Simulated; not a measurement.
## Li3VO4 (Pmn2_1): V_i (6-fold void), q = +3

Wanted: the geometry of V_i (6-fold void) at charge +3 in Li3VO4 (Pmn2_1), and the states that it brings. We take a cell of 64 host atoms with 1 V put in.

Calculated with an electronic-structure code; plane-wave PAW DFT, PBEsol; relaxation and single points of a defect supercell at fixed charge in a uniform background.

## (1) Set-up

The cell holds 65 atoms: 24 Li, 9 V and 32 O. Its edges and angles: a = 9.648 Å, b = 9.648 Å, c = 9.648 Å, α = 98.7°, β = 111.7°, γ = 118.7°. It derives from Li3VO4 (space group Pmn2_1). Nearest the centre at fractional (0.414, 0.165, 0.249): V65 at 0.00 Å, Li23 at 2.02 Å, O33 at 2.02 Å, O42 at 2.02 Å, Li5 at 2.03 Å, Li9 at 2.03 Å, O57 at 2.29 Å, O37 at 2.37 Å. The cell carries charge +3.

Known beforehand: the electronic dielectric constant, (3.25, 3.13, 3.33), and the static one, (6.65, 6.29, 7.70), from a response run on this crystal (DFPT, PBEsol) at that run's own cell.

The cell's shortest repeat is 9.6 Å.

## (2) Geometry, PBEsol

Each atom starts 0.05 Å or so off its site in a random direction: a symmetric start keeps its symmetry, and would miss off-centre moves and Jahn–Teller distortions. Forces are taken at one point at (¼, ¼, ¼). The cell holds 3 electrons fewer than the neutral one, with a uniform background that keeps it neutral on the whole.

Contents of qp3.relax/input.yaml:

```yaml
crystal:
  lattice:
    - [-6.28601216, 5.41796067, 4.92165736]
    - [6.28601216, -5.41796067, 4.92165736]
    - [6.28601216, 5.41796067, -4.92165736]
  atoms:
    - { symbol: Li, position: [0.33914451, 0.12883353, 0.45779915] }
    - { symbol: Li, position: [0.33914451, 0.62883353, 0.95779915] }
    - { symbol: Li, position: [0.83914451, 0.12883353, 0.95779915] }
    - { symbol: Li, position: [0.83914451, 0.62883353, 0.45779915] }
    - { symbol: Li, position: [0.42103438, 0.38134536, 0.29220085] }
    - { symbol: Li, position: [0.42103438, 0.88134536, 0.79220085] }
    - { symbol: Li, position: [0.92103438, 0.38134536, 0.79220085] }
    - { symbol: Li, position: [0.92103438, 0.88134536, 0.29220085] }
    - { symbol: Li, position: [0.42103438, 0.12883353, 0.03968902] }
    - { symbol: Li, position: [0.42103438, 0.62883353, 0.53968902] }
    - { symbol: Li, position: [0.92103438, 0.12883353, 0.53968902] }
    - { symbol: Li, position: [0.92103438, 0.62883353, 0.03968902] }
    - { symbol: Li, position: [0.33914451, 0.38134536, 0.71031098] }
    - { symbol: Li, position: [0.33914451, 0.88134536, 0.21031098] }
    - { symbol: Li, position: [0.83914451, 0.38134536, 0.21031098] }
    - { symbol: Li, position: [0.83914451, 0.88134536, 0.71031098] }
    - { symbol: Li, position: [0.08861835, 0.25533765, 0.33328069] }
    - { symbol: Li, position: [0.08861835, 0.75533765, 0.83328069] }
    - { symbol: Li, position: [0.58861835, 0.25533765, 0.83328069] }
    - { symbol: Li, position: [0.58861835, 0.75533765, 0.33328069] }
    - { symbol: Li, position: [0.17205696, 0.25533765, 0.91671931] }
    - { symbol: Li, position: [0.17205696, 0.75533765, 0.41671931] }
    - { symbol: Li, position: [0.67205696, 0.25533765, 0.41671931] }
    - { symbol: Li, position: [0.67205696, 0.75533765, 0.91671931] }
    - { symbol: V, position: [0.08546854, 0.00052658, 0.08494196] }
    - { symbol: V, position: [0.08546854, 0.50052658, 0.58494196] }
    - { symbol: V, position: [0.58546854, 0.00052658, 0.58494196] }
    - { symbol: V, position: [0.58546854, 0.50052658, 0.08494196] }
    - { symbol: V, position: [0.16558462, 0.00052658, 0.66505804] }
    - { symbol: V, position: [0.16558462, 0.50052658, 0.16505804] }
    - { symbol: V, position: [0.66558462, 0.00052658, 0.16505804] }
    - { symbol: V, position: [0.66558462, 0.50052658, 0.66505804] }
    - { symbol: O, position: [0.21519257, 0.1676592, 0.27234663] }
    - { symbol: O, position: [0.21519257, 0.6676592, 0.77234663] }
    - { symbol: O, position: [0.71519257, 0.1676592, 0.77234663] }
    - { symbol: O, position: [0.71519257, 0.6676592, 0.27234663] }
    - { symbol: O, position: [0.41314872, 0.32682811, 0.08632061] }
    - { symbol: O, position: [0.41314872, 0.82682811, 0.58632061] }
    - { symbol: O, position: [0.91314872, 0.32682811, 0.58632061] }
    - { symbol: O, position: [0.91314872, 0.82682811, 0.08632061] }
    - { symbol: O, position: [0.21519257, 0.44284594, 0.54753337] }
    - { symbol: O, position: [0.21519257, 0.94284594, 0.04753337] }
    - { symbol: O, position: [0.71519257, 0.44284594, 0.04753337] }
    - { symbol: O, position: [0.71519257, 0.94284594, 0.54753337] }
    - { symbol: O, position: [0.14531257, 0.44284594, 0.97765337] }
    - { symbol: O, position: [0.14531257, 0.94284594, 0.47765337] }
    - { symbol: O, position: [0.64531257, 0.44284594, 0.47765337] }
    - { symbol: O, position: [0.64531257, 0.94284594, 0.97765337] }
    - { symbol: O, position: [0.14531257, 0.1676592, 0.70246663] }
    - { symbol: O, position: [0.14531257, 0.6676592, 0.20246663] }
    - { symbol: O, position: [0.64531257, 0.1676592, 0.20246663] }
    - { symbol: O, position: [0.64531257, 0.6676592, 0.70246663] }
    - { symbol: O, position: [0.37002561, 0.05452162, 0.81550399] }
    - { symbol: O, position: [0.37002561, 0.55452162, 0.31550399] }
    - { symbol: O, position: [0.87002561, 0.05452162, 0.31550399] }
    - { symbol: O, position: [0.87002561, 0.55452162, 0.81550399] }
    - { symbol: O, position: [0.48901763, 0.05452162, 0.43449601] }
    - { symbol: O, position: [0.48901763, 0.55452162, 0.93449601] }
    - { symbol: O, position: [0.98901763, 0.05452162, 0.93449601] }
    - { symbol: O, position: [0.98901763, 0.55452162, 0.43449601] }
    - { symbol: O, position: [0.49050749, 0.32682811, 0.66367939] }
    - { symbol: O, position: [0.49050749, 0.82682811, 0.16367939] }
    - { symbol: O, position: [0.99050749, 0.32682811, 0.16367939] }
    - { symbol: O, position: [0.99050749, 0.82682811, 0.66367939] }
    - { symbol: V, position: [0.414178, 0.165194, 0.248984] }
  host:
    repeats: [1, 1, 1]
    atoms:
      - { symbol: Li, position: [0.33914451, 0.12883353, 0.45779915] }
      - { symbol: Li, position: [0.33914451, 0.62883353, 0.95779915] }
      # ... 62 more atoms of the perfect host
total_charge: 3
basis:
  ecutwfc: 420
  xc_grid: 2
hamiltonian:
  xc: pbesol
kpoints:
  mp_grid: { grid: [1, 1, 1], shift: [0.25, 0.25, 0.25] }
scf:
  occupations: { method: fixed }
  max_iter: 100
output:
  forces: true
  charged_corrections:
    epsilon: [3.25, 3.13, 3.33]
    static_epsilon: [6.65, 6.29, 7.7]
    defect_position: [0.414178, 0.165194, 0.248984]
relax:
  f_tol: 0.02
  max_steps: 80
  random_displacement: { amplitude: 0.05, seed: 2859 }
checkpoint:
  write: "../qp3.relax.run"
  compress: false
  write_wavefunctions: true
  write_every: 100000
```

Command:

```console
$ dft run input.yaml --threads 4 --pin off --max-ram 7536MiB --backend cpu --events-out ev --progress --plain --runs-dir out
```

Numbers of over 12 decimals in the logs are rounded to 6 here.

The program printed:

```text
[... repeated set-up lines and file paths are left out, and long positions are rounded to six places ...]
Engine: dft, x86_64-unknown-linux-gnu
Pseudopotentials: kind: paw
Pseudopotential: Li, paw, valence charge 3, recommended cutoff 420 eV (normal), Li.paw
Pseudopotential: V, paw, valence charge 13, recommended cutoff 420 eV (normal), V.paw
Pseudopotential: O, paw, valence charge 6, recommended cutoff 420 eV (normal), O.paw
Functional definition: PBEsol
  exchange = pbesol_x
  correlation = pbesol_c
Crystal: 65 atoms, lattice volume = 670.475 Å³
Basis set: ecut = 420 eV, 13091 PW (Γ), exchange–correlation on 144×144×144 points (8 copies of the dense FFT grid, shifted against one another)
Bands: 254, of which v1, the nominal top of the filled ones, is band 189 counted from 1 (188 counted from 0)
Symmetry: 1 space group operations
k-points: 1
Non-local potential: Li, projectors of the file, l = 0: 3, l = 1: 2, l = 2: 1
Non-local potential: V, projectors of the file, l = 0: 3, l = 1: 2, l = 2: 3, l = 3: 1
Non-local potential: O, projectors of the file, l = 0: 2, l = 1: 2, l = 2: 1
PAW form: soft (Blöchl's): semilocal exchange-correlation on the pseudo side does not see the compensation charge
PAW frozen core: V, regenerated for the run's functional, and the local potential with it (the file was generated under x = pbe(κ = 0.804, μ = 0.219515), c = pbe(β = 0.066725))
PAW frozen core: O, regenerated for the run's functional, and the local potential with it (the file was generated under x = pbe(κ = 0.804, μ = 0.219515), c = pbe(β = 0.066725))
PAW one-centre angular grid: Li, 110 points (default); XC on 64 Gauss nodes
PAW one-centre angular grid: V, 590 points (default); XC on 64 Gauss nodes
PAW one-centre angular grid: O, 110 points (default); XC on 64 Gauss nodes
Initial density: superposition of atomic densities (neutral atoms scaled as one to the charged cell's electrons: chi_scale 0, normalization atom), corrected by the library's trained network
Initial wavefunctions: pseudopotential atomic-orbital guess
Functional: x = pbesol(κ = 0.804, μ = 0.123457), c = pbesol(β = 0.046)
SCF iter   1: F=—  HF=-48870.664854 eV  |F-HF|=—  |Δ(HF+E_count)|=         —  Δρ=3.77e-2  dr2=1.40e1  ethr=1.77e-3  ⟨swp⟩=4.0  Hψ=688  notcnv=0  defer=62
preconditioner: auto → Resta (q_TF=auto, 2.480 Å⁻¹)  ε∞=5.2  [insulator: Δε(μ)=0.421 eV  Ē_g=11.279 eV  n_scr=170 (ndim 8)  ℏωp=23.0 eV  f_vac=0.042  ε∞_Penn≈5.2]
SCF iter   2: F=—  HF=-48873.017149 eV  |F-HF|=—  |Δ(HF+E_count)|=    2.35e0  Δρ=1.09e-1  dr2=1.48e2  ethr=1.77e-3  ⟨swp⟩=2.0  Hψ=455  notcnv=0  defer=63  recentre
SCF iter   3: F=—  HF=-48869.833282 eV  |F-HF|=—  |Δ(HF+E_count)|=    3.18e0  Δρ=2.52e-2  dr2=6.95e0  ethr=1.77e-3  ⟨swp⟩=4.0  Hψ=451  notcnv=0  defer=63
SCF iter   4: F=—  HF=-48869.348187 eV  |F-HF|=—  |Δ(HF+E_count)|=   4.85e-1  Δρ=1.73e-2  dr2=3.05e0  ethr=1.77e-3  ⟨swp⟩=2.0  Hψ=264  notcnv=0  defer=63
SCF iter   5: F=—  HF=-48869.129682 eV  |F-HF|=—  |Δ(HF+E_count)|=   2.19e-1  Δρ=2.71e-2  dr2=2.20e0  ethr=8.08e-4  ⟨swp⟩=2.0  Hψ=198  notcnv=0  defer=63
SCF iter   6: F=—  HF=-48869.066146 eV  |F-HF|=—  |Δ(HF+E_count)|=   6.35e-2  Δρ=1.28e-2  dr2=1.22e0  ethr=5.81e-4  ⟨swp⟩=2.0  Hψ=264  notcnv=0  defer=63
SCF iter   7: F=—  HF=-48868.969075 eV  |F-HF|=—  |Δ(HF+E_count)|=   9.71e-2  Δρ=9.43e-3  dr2=5.32e-1  ethr=3.23e-4  ⟨swp⟩=2.0  Hψ=196  notcnv=0  defer=63
SCF iter   8: F=—  HF=-48868.916527 eV  |F-HF|=—  |Δ(HF+E_count)|=   5.25e-2  Δρ=7.61e-3  dr2=2.15e-1  ethr=1.41e-4  ⟨swp⟩=2.0  Hψ=264  notcnv=0  defer=63
SCF iter   9: F=—  HF=-48868.899791 eV  |F-HF|=—  |Δ(HF+E_count)|=   1.67e-2  Δρ=9.76e-3  dr2=3.28e-1  ethr=5.70e-5  ⟨swp⟩=2.0  Hψ=198  notcnv=0  defer=63
SCF iter  10: F=—  HF=-48868.936534 eV  |F-HF|=—  |Δ(HF+E_count)|=   3.67e-2  Δρ=2.62e-2  dr2=1.93e0  ethr=5.70e-5  ⟨swp⟩=2.0  Hψ=196  notcnv=0  defer=63  recentre
SCF iter  11: F=—  HF=-48868.882874 eV  |F-HF|=—  |Δ(HF+E_count)|=   5.37e-2  Δρ=4.47e-3  dr2=6.55e-2  ethr=5.70e-5  ⟨swp⟩=2.0  Hψ=195  notcnv=0  defer=63
SCF iter  12: F=—  HF=-48868.882865 eV  |F-HF|=—  |Δ(HF+E_count)|=   8.11e-6  Δρ=4.39e-3  dr2=5.67e-2  ethr=1.73e-5  ⟨swp⟩=1.0  Hψ=262  notcnv=0  defer=63
SCF iter  13: F=—  HF=-48868.881750 eV  |F-HF|=—  |Δ(HF+E_count)|=   1.12e-3  Δρ=7.15e-3  dr2=1.31e-1  ethr=1.50e-5  ⟨swp⟩=2.0  Hψ=195  notcnv=0  defer=63  recentre
SCF iter  14: F=—  HF=-48868.882467 eV  |F-HF|=—  |Δ(HF+E_count)|=   7.17e-4  Δρ=5.42e-3  dr2=8.36e-2  ethr=1.50e-5  ⟨swp⟩=2.0  Hψ=195  notcnv=0  defer=63
SCF iter  15: F=—  HF=-48868.879545 eV  |F-HF|=—  |Δ(HF+E_count)|=   2.92e-3  Δρ=3.59e-3  dr2=3.33e-2  ethr=1.50e-5  ⟨swp⟩=2.0  Hψ=195  notcnv=0  defer=63
SCF iter  16: F=—  HF=-48868.878757 eV  |F-HF|=—  |Δ(HF+E_count)|=   7.89e-4  Δρ=2.60e-3  dr2=1.64e-2  ethr=8.80e-6  ⟨swp⟩=1.0  Hψ=193  notcnv=0  defer=61
SCF iter  17: F=—  HF=-48868.878581 eV  |F-HF|=—  |Δ(HF+E_count)|=   1.76e-4  Δρ=1.49e-3  dr2=5.52e-3  ethr=4.35e-6  ⟨swp⟩=1.0  Hψ=193  notcnv=0  defer=61
SCF iter  18: F=—  HF=-48868.878315 eV  |F-HF|=—  |Δ(HF+E_count)|=   2.66e-4  Δρ=7.19e-4  dr2=1.61e-3  ethr=1.46e-6  ⟨swp⟩=1.0  Hψ=193  notcnv=0  defer=61
SCF iter  19: F=—  HF=-48868.878302 eV  |F-HF|=—  |Δ(HF+E_count)|=   1.29e-5  Δρ=6.38e-4  dr2=1.18e-3  ethr=4.25e-7  ⟨swp⟩=1.0  Hψ=193  notcnv=0  defer=61
SCF iter  20: F=—  HF=-48868.878286 eV  |F-HF|=—  |Δ(HF+E_count)|=   1.54e-5  Δρ=3.25e-4  dr2=2.93e-4  ethr=3.13e-7  ⟨swp⟩=1.0  Hψ=193  notcnv=0  defer=61
SCF iter  21: F=—  HF=-48868.878283 eV  |F-HF|=—  |Δ(HF+E_count)|=   3.73e-6  Δρ=1.18e-4  dr2=3.80e-5  ethr=7.74e-8  ⟨swp⟩=1.0  Hψ=193  notcnv=0  defer=61
SCF iter  22: F=-48868.878278 eV  HF=-48868.878282 eV  |F-HF|=4.67e-6  |Δ(HF+E_count)|=   3.50e-7  Δρ=4.23e-5  dr2=5.90e-6  ethr=2.65e-9  ⟨swp⟩=2.0  Hψ=548  notcnv=0
SCF 1 converged in 22 iterations: F = -48868.878278 eV  dr2 = 5.90e-6
  greatest PAW one-centre occupation: 1.000 electrons in one spin orbital (limit 2), on the Li atom at site 8 (counted from 0), in its partial waves of l = 0
relax step   1: F+E_penalty+E_count = -48868.87827764 eV  Δ(F+E_penalty+E_count) = +0.000e0 eV  max|allowed force component| = 5.376e0 eV/Å  Δτ_max = 0.0000 Å  (22 SCF iters, dr2 threshold 1.00e-5 eV, accepted)
[... the SCF cycles and remarks between the steps are left out from here to the last step ...]
relax step   2: F+E_penalty+E_count = -48873.82711507 eV  Δ(F+E_penalty+E_count) = -4.949e0 eV  max|allowed force component| = 3.208e0 eV/Å  Δτ_max = 0.1963 Å  (27 SCF iters, dr2 threshold 1.00e-4 eV, accepted)
relax step   3: F+E_penalty+E_count = -48875.86471463 eV  Δ(F+E_penalty+E_count) = -2.038e0 eV  max|allowed force component| = 7.102e-1 eV/Å  Δτ_max = 0.1949 Å  (12 SCF iters, dr2 threshold 1.00e-4 eV, accepted)
relax step   4: F+E_penalty+E_count = -48876.26221131 eV  Δ(F+E_penalty+E_count) = -3.975e-1 eV  max|allowed force component| = 5.459e-1 eV/Å  Δτ_max = 0.1082 Å  (10 SCF iters, dr2 threshold 3.15e-5 eV, accepted)
relax step   5: F+E_penalty+E_count = -48876.34489373 eV  Δ(F+E_penalty+E_count) = -8.268e-2 eV  max|allowed force component| = 2.597e-1 eV/Å  Δτ_max = 0.0655 Å  (8 SCF iters, dr2 threshold 1.86e-5 eV, accepted)
relax step   6: F+E_penalty+E_count = -48876.38983263 eV  Δ(F+E_penalty+E_count) = -4.494e-2 eV  max|allowed force component| = 1.834e-1 eV/Å  Δτ_max = 0.1074 Å  (9 SCF iters, dr2 threshold 1.53e-5 eV, accepted)
relax step   7: F+E_penalty+E_count = -48876.42475288 eV  Δ(F+E_penalty+E_count) = -3.492e-2 eV  max|allowed force component| = 1.577e-1 eV/Å  Δτ_max = 0.1475 Å  (9 SCF iters, dr2 threshold 7.61e-6 eV, accepted)
relax step   8: F+E_penalty+E_count = -48876.44172643 eV  Δ(F+E_penalty+E_count) = -1.697e-2 eV  max|allowed force component| = 1.901e-1 eV/Å  Δτ_max = 0.1951 Å  (9 SCF iters, dr2 threshold 1.24e-5 eV, accepted)
relax step   9: F+E_penalty+E_count = -48876.44802660 eV  Δ(F+E_penalty+E_count) = -6.300e-3 eV  max|allowed force component| = 8.376e-2 eV/Å  Δτ_max = 0.0340 Å  (7 SCF iters, dr2 threshold 2.67e-5 eV, accepted)
relax step  10: F+E_penalty+E_count = -48876.44916569 eV  Δ(F+E_penalty+E_count) = -1.139e-3 eV  max|allowed force component| = 5.450e-2 eV/Å  Δτ_max = 0.0136 Å  (8 SCF iters, dr2 threshold 1.36e-6 eV, accepted)
relax step  11: F+E_penalty+E_count = -48876.44510138 eV  Δ(F+E_penalty+E_count) = +4.064e-3 eV  max|allowed force component| = 2.384e-1 eV/Å  Δτ_max = 0.0319 Å  (11 SCF iters, dr2 threshold 5.77e-7 eV, rejected (line search))
relax step  12: F+E_penalty+E_count = -48876.45046618 eV  Δ(F+E_penalty+E_count) = -1.300e-3 eV  max|allowed force component| = 2.496e-2 eV/Å  Δτ_max = 0.0155 Å  (11 SCF iters, accepted)
relax step  13: F+E_penalty+E_count = -48876.45057469 eV  Δ(F+E_penalty+E_count) = -1.085e-4 eV  max|allowed force component| = 5.130e-2 eV/Å  Δτ_max = 0.0069 Å  (9 SCF iters, accepted)
relax step  14: F+E_penalty+E_count = -48876.45070018 eV  Δ(F+E_penalty+E_count) = -1.255e-4 eV  max|allowed force component| = 1.543e-2 eV/Å  Δτ_max = 0.0023 Å  (6 SCF iters, dr2 threshold 5.52e-7 eV, accepted)
iter 1 solved again at ethr=8.09e-11 eV; its pass at ethr=3.10e-3 eV (dr2=3.06e-7 eV) is discarded
SCF iter   1: F=—  HF=-48876.450692 eV  |F-HF|=—  |Δ(HF+E_count)|=         —  Δρ=6.20e-6  dr2=3.06e-7  ethr=8.09e-11  ⟨swp⟩=1.0  Hψ=578  notcnv=0  defer=57
SCF iter   2: F=—  HF=-48876.450700 eV  |F-HF|=—  |Δ(HF+E_count)|=   8.20e-6  Δρ=3.95e-6  dr2=1.60e-7  ethr=8.09e-11  ⟨swp⟩=2.0  Hψ=376  notcnv=0  defer=57
SCF iter   3: F=—  HF=-48876.450700 eV  |F-HF|=—  |Δ(HF+E_count)|=   3.39e-8  Δρ=5.26e-6  dr2=2.48e-7  ethr=2.65e-11  ⟨swp⟩=3.0  Hψ=636  notcnv=0
SCF iter   4: F=—  HF=-48876.450700 eV  |F-HF|=—  |Δ(HF+E_count)|=   7.59e-9  Δρ=3.35e-6  dr2=1.02e-7  ethr=4.24e-11  ⟨swp⟩=2.0  Hψ=353  notcnv=0  defer=57
SCF iter   5: F=-48876.450700 eV  HF=-48876.450700 eV  |F-HF|=1.45e-8  |Δ(HF+E_count)|=   6.16e-9  Δρ=1.43e-6  dr2=1.83e-8  ethr=2.65e-11  ⟨swp⟩=3.0  Hψ=603  notcnv=0
SCF 15 converged in 5 iterations: F = -48876.450700 eV  dr2 = 1.83e-8
relax step  15: F+E_penalty+E_count = -48876.45070023 eV  Δ(F+E_penalty+E_count) = -5.321e-8 eV  max|allowed force component| = 1.553e-2 eV/Å  Δτ_max = 0.0000 Å  (5 SCF iters, accepted)
NSCF: frozen V_eff on 1 k-points
the band table was solved once a step of the walk had ended and its energy, with any forces and stress, was formed, with the checks that follow a solve (1054 applications of the Hamiltonian). They found nothing against the state; [...]
SCF converged after 5 iterations
Free energy (F): -48876.450700 eV
Harris-Foulkes:  -48876.450700 eV  (|F-HF|=1.45e-8)
Internal energy: -48876.450700 eV  (E = F + TS)
E sigma→0 (E₀):  -48876.450700 eV
Fermi energy:    5.762750 eV
--- Per-component energies (eV) ---
  E_band       = -5110.250335
  E_kinetic    = 9135.013282
  E_local      = -31032.568341  (includes V_loc(G=0)·N_el)
  E_nonlocal   = 307.543622
  E_hartree    = 12211.551011
  E_xc         = -3738.882362
  E_vxc        = -4788.660519  (∫ρ·V_xc dr)
  E_paw        = -15094.694648  (= ΣΔE_a)
  E_vpaw       = -3154.762518  (= ΣTr[D̂ρ^β])
  E_aug_tail   = 0.080854  (compensation charges beyond the density's cutoff)
  E_ewald      = -20666.970443
  E_core_change = 2.476325  (= ΣΔE_core)
  E_smearing   = -0.000000  (= −TS)
  E_closure    = -0.000000  (closes the sum)
  E_deformation_potential = 46.715234  (in the stress; not in F)
  Σ components = -48876.450700   (vs F -48876.450700, Δ=0.00e0)
--- Forces (eV/Å), atoms counted from 1 ---
  atom   1  Li    -0.00037273     0.00072372    -0.00021641
  atom   2  Li    -0.00013358     0.00060535    -0.00094431
  [... 2 atoms left out ...]
  atom   5  Li     0.00041363    -0.00022987     0.00030852
  [... 3 atoms left out ...]
  atom   9  Li    -0.00061529    -0.00039851     0.00028191
  [... 4 atoms left out ...]
  atom  14  Li     0.00053044     0.00063227    -0.00009765
  [... 8 atoms left out ...]
  atom  23  Li     0.00004332     0.00263784     0.00035686
  [... 9 atoms left out ...]
  atom  33  O      0.00453245     0.00010079     0.00102700
  [... 3 atoms left out ...]
  atom  37  O      0.00015457    -0.00048525     0.00159616
  [... 4 atoms left out ...]
  atom  42  O     -0.00468684     0.00022700     0.00098867
  [... 14 atoms left out ...]
  atom  57  O     -0.00005635    -0.00466304     0.00217794
  [... 7 atoms left out ...]
  atom  65  V      0.00009073     0.00912706     0.00710506
  max |Σ_I F_I| component: 3.41e-5 eV/Å
--- Charged-cell corrections in eV (Makov–Payne, q = +3.000 e, ε = [6.650, 6.290, 7.700]) ---
  F (periodic)     = -48876.450700  (uncorrected; the corrections below are reported, never added to it)
  E_corr1          = +3.110752  (monopole, q²α_M/2ε̄L, of the cell on which ε is isotropic)
  F Makov-Payne    = -48873.339948  (F + E_corr1; no measured alignment; for a localised charge, not one spread in a band: unchecked)
  no potential alignment in this run, which stands beside a crystal: run the host's input off dft write-host-input, and read the two finished runs by dft place-levels (neither reads a slab, a wire or a sheet, whose cell leaves a vacuum)
--- Band table (eV) ---
  k-point 0: bands = ["-59.7281", "-59.6432", "-59.4320", "-59.4082", [... 246 left out ...] "13.8673", "13.8725", "13.9534", "14.0349"]
--- Relaxed structure (15 steps of the walk, 14 accepted, 0 SCFs on fresh bases) ---
  F+E_penalty+E_count = -48876.45070023 eV   max|allowed force component| = 1.553e-2 eV/Å
  atoms:
    - { symbol: Li, position: [0.315833, 0.124964, 0.474983] }
    - { symbol: Li, position: [0.336903, 0.623314, 0.961616] }
    [... 2 atoms left out ...]
    - { symbol: Li, position: [0.436044, 0.429694, 0.318365] }
    [... 3 atoms left out ...]
    - { symbol: Li, position: [0.436054, 0.118779, 0.007442] }
    [... 4 atoms left out ...]
    - { symbol: Li, position: [0.315822, 0.841931, 0.191954] }
    [... 8 atoms left out ...]
    - { symbol: Li, position: [0.764955, 0.329514, 0.436527] }
    [... 9 atoms left out ...]
    - { symbol: O, position: [0.246880, 0.185852, 0.288035] }
    [... 3 atoms left out ...]
    - { symbol: O, position: [0.429540, 0.302759, 0.127868] }
    [... 4 atoms left out ...]
    - { symbol: O, position: [0.246878, 0.959934, 0.062115] }
    [... 14 atoms left out ...]
    - { symbol: O, position: [0.463669, 0.063883, 0.400872] }
    [... 7 atoms left out ...]
    - { symbol: V, position: [0.420879, 0.164168, 0.257799] }
```

Wall time 97 s (4 threads of Intel Xeon 6975P-C (Granite Rapids), shared host); peak memory 1.4 GiB; 5.8 min of CPU time.

(Continued in part 2 of 2.)

[Logs are printed without paths, hosts, clocks, repeated set-up lines and the standing remarks that a program may print on its own settings, such as how far it seeks lower states.]

[Hosts, paths, dates, database ids (printed as entryN), source tags and the programs' standing remarks are cut or masked in the printed files.]

[A defect's name tells the site on which it was built; relaxed atoms can leave that site.]

[For some hosts the program warned that the k-mesh of the response run may be too coarse for force constants and the static dielectric constant; such warnings are not shown here.]
